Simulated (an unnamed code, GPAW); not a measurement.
# Energy-loss spectra of CdCl2 (model structure) at finite momentum

What would EELS show for CdCl2 (model structure) at finite q? The cell was made here by substitution or stacking, whether or not such a phase is known. The cell is first relaxed with the unnamed code.

Program: GPAW 26.7.0. Level of theory: DFT, PBE, plane-wave PAW (GPAW data sets), scalar-relativistic, RPA, finite momentum transfer. Results are calculated unless marked as measured.

### 1. The starting structure

The cell holds 3 atoms: 1 Cd and 2 Cl. Its edges and angles: a = 3.925 Å, b = 3.925 Å, c = 29.459 Å, α = 90.0°, β = 90.0°, γ = 90.0°. All Zn replaced by Cd in a single layer of ZnCl2. Vacuum lies along c. The height across the vacuum is the one that the program set for its solve, not the one typed.

### 2. Relaxation

Spectra hang on bond lengths, so the cell is first brought to its minimum.

This step: DFT, PBE, plane-wave PAW, default files, scalar-relativistic, relaxation (unnamed code).

Contents of input.yaml:

```yaml
crystal:
  lattice:
    - [3.92472393, 0.0, 0.0]
    - [0.0, 3.92472393, 0.0]
    - [0.0, 0.0, 18.6675]
  atoms:
    - { symbol: Cd, position: [0.0, 0.0, 0.5] }
    - { symbol: Cl, position: [0.5, 0.0, 0.57578716] }
    - { symbol: Cl, position: [0.0, 0.5, 0.42421284] }
  periodic: [true, true, false]
kpoints:
  mp_grid: { grid: [6, 6, 1] }
scf:
  occupations: { method: fermi_dirac, width: 0.05 }
hamiltonian:
  xc: pbe
output:
  forces: true
  stress: true
relax:
  f_tol: 0.02
  max_steps: 50
  cell: {}
```

Started as:

```
dft run input.yaml --threads 1 --pin off --max-ram 4096MiB --backend cpu --events-out ev --progress --plain --runs-dir out
```

Numbers of over 12 decimals in the logs are rounded to 6 here.

The log of the run:

```text
[...]
--- Relaxed structure (6 steps of the walk, 6 accepted, 1 SCFs on fresh bases) ---
  F+E_penalty+E_count = -10416.62395107 eV   max|allowed force component| = 8.622e-4 eV/Å   (the final SCF, on the basis selected at the relaxed cell)
  cell:  # Å, volume = 489.1405 Å³
    - [4.074812, 0.0, 0]
    - [0.0, 4.074812, 0.0]
    - [0, 0.0, 29.4590272372]
  atoms:
    - { symbol: Cd, position: [0, 0.0, 0.316838] }
    - { symbol: Cl, position: [0.5, 0.0, 0.366519] }
    - { symbol: Cl, position: [0, 0.5, 0.267157] }
[key lines of the parts left out:]
SCF converged after 6 iterations
Free energy (F): -10416.623951 eV
Fermi energy:    -6.083453 eV
P = ½ c Tr σ = 0.0045 N/m
```

The job ended after 40 s (1 thread of Arm Neoverse V2, shared host; peak memory 0.51 GiB).

With the open boundary the program solves in a cell lengthened to 29.5 Å along the normal; volumes below are of that cell.

Relaxation path:

| step | energy less that of the first step (eV) | largest force component (eV/Å) | volume (Å³) |
| --- | --- | --- | --- |
| 1 | 0.0000 | 0.8315 | 453.77 |
| 2 | -0.1132 | 0.0461 | 462.77 |
| 3 | -0.1183 | 0.0110 | 468.81 |
| 4 | -0.1241 | 0.0499 | 483.61 |
| 5 | -0.1249 | 0.0261 | 488.45 |
| 6 | -0.1250 | 0.0009 | 489.14 |
| 7* | -0.1258 | 0.0009 | 489.14 |

Relaxation steps marked * repeat the geometry before them on a plane-wave basis chosen anew for their cell, so energy and pressure can jump there.

Forces are held to the 8 operations that the run works with; a distortion that breaks them can't arise in this run.

```
cell as run  before  after  change
      a (Å)   3.925  4.075  +3.8 %
      b (Å)   3.925  4.075  +3.8 %
```

The atoms that moved most (Å, along periodic axes as changes of fractional coordinates times the final cell, across vacuum about the mean position):

```
atom     dx     dy      dz  length
 Cl3  0.000  0.000  -0.049   0.049
 Cl2  0.000  0.000   0.049   0.049
```

The relaxed structure:

```cif
data_structure
_symmetry_space_group_name_H-M 'P 1'
_symmetry_Int_Tables_number 1
_cell_length_a 4.0748
_cell_length_b 4.0748
_cell_length_c 29.4590
_cell_angle_alpha 90.000
_cell_angle_beta 90.000
_cell_angle_gamma 90.000
_cell_volume 489.14
loop_
_atom_site_label
_atom_site_type_symbol
_atom_site_fract_x
_atom_site_fract_y
_atom_site_fract_z
_atom_site_occupancy
Cd1 Cd 0.00000 0.00000 0.31684 1
Cl2 Cl 0.50000 0.00000 0.36652 1
Cl3 Cl 0.00000 0.50000 0.26716 1
```

The relaxation ends with a largest force component of 8.6e-4 eV/Å.

### 3. Ground state

First the ground state: is it a metal or has it a gap?

This step: DFT, PBE, plane-wave PAW (GPAW data sets), scalar-relativistic, ground state (GPAW 26.7.0).

The cell differs from the one that the last finished run ended in (c 29.459 → 18.668 Å).

Contents of gs.py:

```python
from ase import Atoms
from ase.dft.bandgap import bandgap
from gpaw import GPAW, PW, FermiDirac

atoms = Atoms(['Cd', 'Cl', 'Cl'],
              cell=[[4.074812176300, 0.000000000000, 0.000000000000],
                    [0.000000000000, 4.074812176300, 0.000000000000],
                    [0.000000000000, 0.000000000000, 18.667500000000]],
              scaled_positions=[[1.000000000000, 0.000000000000, 0.500000000000],
                                [0.500000000000, 0.000000000000, 0.578401347100],
                                [1.000000000000, 0.500000000000, 0.421598652900]],
              pbc=[True, True, False])
atoms.calc = GPAW(mode=PW(500), xc='PBE', kpts={'size': (6, 6, 1), 'gamma': True},
                  occupations=FermiDirac(0.05), maxiter=150, txt='gs.txt')
print('energy (eV)', atoms.get_potential_energy())
print('Fermi level (eV)', atoms.calc.get_fermi_level())
print('valence electrons', atoms.calc.get_number_of_electrons())
print('gap (eV)', bandgap(atoms.calc, output=None)[0])
print('direct gap (eV)', bandgap(atoms.calc, direct=True, output=None)[0])
atoms.calc.write('gs.gpw')
```

Started as:

```
OMP_NUM_THREADS=1 python gs.py
```

The log of the run:

```text
__  _  _
 | _ |_)|_||  |
 |__||  | ||/\| - 26.7.0

Versions:
  Python: 3.12.14
  ASE:    3.29.0
  Numpy:  2.5.5
  Scipy:  1.18.1
  Libxc:  7.0.0

Input parameters:
  mode=PW(ecut=500.0),
  kpts=MonkhorstPack(size=(6, 6, 1), gamma=True),
  maxiter=150,
  occupations=Occupations(name='fermi-dirac', width=0.05, fixmagmom=False),
  xc=XC(name='PBE')

Diagonalizing LCAO Hamiltonian
Converting LCAO to pw mode
    .---------.
[...]
|          6 |       -11.653 |     2.000 |
[...]
|         15 |         1.869 |     0.000 |
|         16 |         2.058 |     0.000 |

Gap: 3.638 eV
Transition (v -> c):
  (s=0, k=0, n=12, [0.00, 0.00, 0.00]) -> (s=0, k=0, n=13, [0.00, 0.00, 0.00])
No difference between direct/indirect transitions
vacuum-level: 2.241  # V

--- standard output ---
energy (eV) -7.693837
Fermi level (eV) -3.690208
valence electrons 26.0
gap (eV) 3.638121
direct gap (eV) 3.638121
[key lines of the parts left out:]
Converged in 9 steps
Free energy:      -7.693837
dipole moment: (-28.556626, -28.556626, -0.000022)  # |e|*Ang
```

This step gave:

- energy: -7.694 eV
- Fermi energy: -3.690 eV
- gap on the k-mesh: 3.638 eV
- direct gap on the mesh: 3.638 eV
- electrons: 26

There is a gap, 3.64 eV on this mesh (points off the mesh can give less).

### 4. Bands for the response

The response needs many more empty bands than the density does.

This step: DFT, PBE, plane-wave PAW (GPAW data sets), scalar-relativistic, bands at fixed density (GPAW 26.7.0).

Contents of nscf.py:

```python
from ase.dft.bandgap import bandgap
from gpaw import GPAW, FermiDirac

calc = GPAW('gs.gpw').fixed_density(kpts={'size': (14, 14, 1), 'gamma': True}, nbands=65, convergence={'bands': 59},
                                    occupations=FermiDirac(0.001), txt='nscf.txt')
print('gap (eV)', bandgap(calc, output=None)[0])
print('direct gap (eV)', bandgap(calc, direct=True, output=None)[0])
print('top band over the Fermi level (eV)', min(calc.get_eigenvalues(kpt=k)[58] for k in range(len(calc.get_ibz_k_points()))) - calc.get_fermi_level())
calc.write('full.gpw', mode='all')
```

Started as:

```
OMP_NUM_THREADS=1 python nscf.py
```

The log of the run:

```text
Diagonalizing LCAO Hamiltonian
Converting LCAO to pw mode
convergence criteria:
- Maximum integral of absolute [eigenst]ate change: 4e-08 eV^2 / valence electron
maximum number of iterations: 150

SCF iterations
|iter     |      energy | eigst |  dens |
|iter:   1||             | +3.67 |       |
|iter:   2||             | +2.24 |       |
|iter:   3||             | +1.27 |       |
[...]
|iter:  14||             | -6.78 |       |
|iter:  15||             | -7.24 |       |
|iter:  16||             | -7.53c|       |
SCF steps: 16
  __  _  _
 | _ |_)|_||  |
 |__||  | ||/\| - 26.7.0

Versions:
  Python: 3.12.14
  ASE:    3.29.0
  Numpy:  2.5.5
  Scipy:  1.18.1
  Libxc:  7.0.0

Input parameters:
  mode=PW(ecut=500.0),
  convergence={'bands': 59},
  gpts=array([24, 24, 98]),
  kpts=MonkhorstPack(size=(14, 14, 1), gamma=True),
  maxiter=150,
  nbands=65,
  occupations=Occupations(name='fermi-dirac', width=0.001, fixmagmom=False),
  parallel={},
  xc=XC(name='PBE')

--- standard output ---
gap (eV) 3.638121
direct gap (eV) 3.638121
top band over the Fermi level (eV) 18.200078
```

### 5. Loss at finite momentum

The inverse dielectric function at finite momentum is what electrons and inelastic X-rays measure.

This step: DFT, PBE, plane-wave PAW (GPAW data sets), scalar-relativistic, RPA, finite momentum transfer (GPAW 26.7.0).

Contents of eels.py:

```python
import numpy as np
from gpaw.response.df import DielectricFunction

df = DielectricFunction('full.gpw', frequencies={'type': 'nonlinear', 'domega0': 0.03, 'omega2': 8},
                        ecut=60,
                        eta=0.15,
                        nbands=59,
                        truncation='2D',
                        txt='df.txt')
for i, q_c in enumerate([[0.0714285714, 0.0000000000, 0.0000000000], [0.2857142857, 0.0000000000, 0.0000000000], [0.5000000000, 0.0000000000, 0.0000000000]]):
    df.get_eels_spectrum(xc='RPA', q_c=np.array(q_c), filename=f'eels_{i}.csv')
```

Started as:

```
OMP_NUM_THREADS=1 python eels.py
```

The log of the run:

```text
Using integrator: PointIntegrator
NonLinearFrequencyDescriptor(from 0.000 to 34.796 eV, 415 points)
Nonperiodic BCs:  [False False  True]
Using integrator: PointIntegrator
NonLinearFrequencyDescriptor(from 0.000 to 34.796 eV, 415 points)
Nonperiodic BCs:  [False False  True]

Calculating chi0 body with:
    Ground state adapter containing:
    Number of spins: 1
    Number of kpoints: 196
    Number of irreducible kpoints: 36
    Number of completely occupied states: 13
    Number of partially occupied states: 13

    Linear response parametrization:
    q_c: [0.0714285714, 0.0, 0.0]
    Number of frequency points: 415
    Planewave cutoff: 60.0
    Number of bands: 59
    Number of planewaves: 337
    Broadening (eta): 0.15

Integrating chi0 body.

Symmetries of q_c:
    Direct symmetries (Uq -> q): 2
    Indirect symmetries (TUq -> q): 2
In total 4 allowed symmetries.

112 groups of equivalent kpoints. 42.857143% reduction.

Integral kind: spectral function
```

This step gave:

| Property | Result |
| --- | --- |
| centre of weight of the strongest loss peak in the window | 11.08 eV |

The loss function −Im 1/ε(q,E) has structure finer than the step of the table below, so its rows give means over 0.5 eV, whole bins alone (the curve runs from 0 to 18.2 eV). Peaks (eV: height): q = 0.11 Å⁻¹ 5.82: 0.346, 7.04: 0.290, 8.27: 0.482, 11.48: 0.553; q = 0.44 Å⁻¹ 6.82: 0.178, 8.45: 0.209, 14.04: 0.302; q = 0.77 Å⁻¹ 6.99: 0.0898, 8.33: 0.160, 13.08: 0.188.

The momentum lies along (1.00, 0.00, 0.00); shown as far as the bands summed reach, 18 eV; for a sheet the height is as the program scales it. The loss function −Im 1/ε(q,E) by energy loss; means over each step:

| energy loss (eV) | q = 0.11 Å⁻¹ | q = 0.44 Å⁻¹ | q = 0.77 Å⁻¹ |
| --- | --- | --- | --- |
| 0.5 | 8.0e-4 | 3.1e-4 | 1.9e-4 |
| 1.0 | 0.00168 | 6.5e-4 | 4.0e-4 |
| 1.5 | 0.00275 | 0.00103 | 6.3e-4 |
| 2.0 | 0.00418 | 0.00150 | 9.1e-4 |
| 2.5 | 0.00646 | 0.00215 | 0.00127 |
| 3.0 | 0.0114 | 0.00321 | 0.00181 |
| 3.5 | 0.0386 | 0.00578 | 0.00286 |
| 4.0 | 0.112 | 0.0215 | 0.00760 |
| 4.5 | 0.138 | 0.0485 | 0.0215 |
| 5.0 | 0.177 | 0.0620 | 0.0382 |
| 5.5 | 0.304 | 0.0653 | 0.0446 |
| 6.0 | 0.286 | 0.0819 | 0.0434 |
| 6.5 | 0.232 | 0.128 | 0.0579 |
| 7.0 | 0.263 | 0.139 | 0.0813 |
| 7.5 | 0.236 | 0.0838 | 0.0739 |
| 8.0 | 0.359 | 0.164 | 0.125 |
| 8.5 | 0.434 | 0.201 | 0.138 |
| 9.0 | 0.420 | 0.166 | 0.0933 |
| 9.5 | 0.372 | 0.166 | 0.102 |
| 10.0 | 0.383 | 0.166 | 0.116 |
| 10.5 | 0.439 | 0.213 | 0.134 |
| 11.0 | 0.489 | 0.220 | 0.146 |
| 11.5 | 0.533 | 0.239 | 0.152 |
| 12.0 | 0.443 | 0.271 | 0.161 |
| 12.5 | 0.410 | 0.272 | 0.176 |
| 13.0 | 0.428 | 0.266 | 0.187 |
| 13.5 | 0.400 | 0.283 | 0.170 |
| 14.0 | 0.366 | 0.294 | 0.178 |
| 14.5 | 0.282 | 0.249 | 0.170 |
| 15.0 | 0.256 | 0.219 | 0.149 |
| 15.5 | 0.288 | 0.234 | 0.155 |
| 16.0 | 0.275 | 0.239 | 0.170 |
| 16.5 | 0.244 | 0.233 | 0.173 |
| 17.0 | 0.229 | 0.222 | 0.182 |
| 17.5 | 0.221 | 0.225 | 0.187 |

### 6. What came out

```yaml
centre_of_weight_of_the_strongest_loss_peak_in_the_window: 11.1 eV
```

What this shows: At q = 0.11 Å⁻¹ the loss function has distinct maxima near 5.8 eV, 8.3 eV, 9.0 eV and 11.5 eV. Heights and fine structure depend on the k-mesh and the broadening typed. The window ends at 18 eV, and stronger loss can lie above it. Excitons are missing, and the PBE gap sets the onset of loss too low as a rule. Besides steps told in other documents, this task had 1 run with a known fault of program or setting; those not told in a step above aren't shown.

[Machine, clock and banner lines and Python warnings are left out of the logs.]

[Logs are printed without paths, hosts, clocks, repeated set-up lines and the standing remarks that a program may print on its own settings, such as how far it seeks lower states.]

[Hosts, paths, dates, database ids (printed as entryN), source tags and the programs' standing remarks are cut or masked in the printed files.]
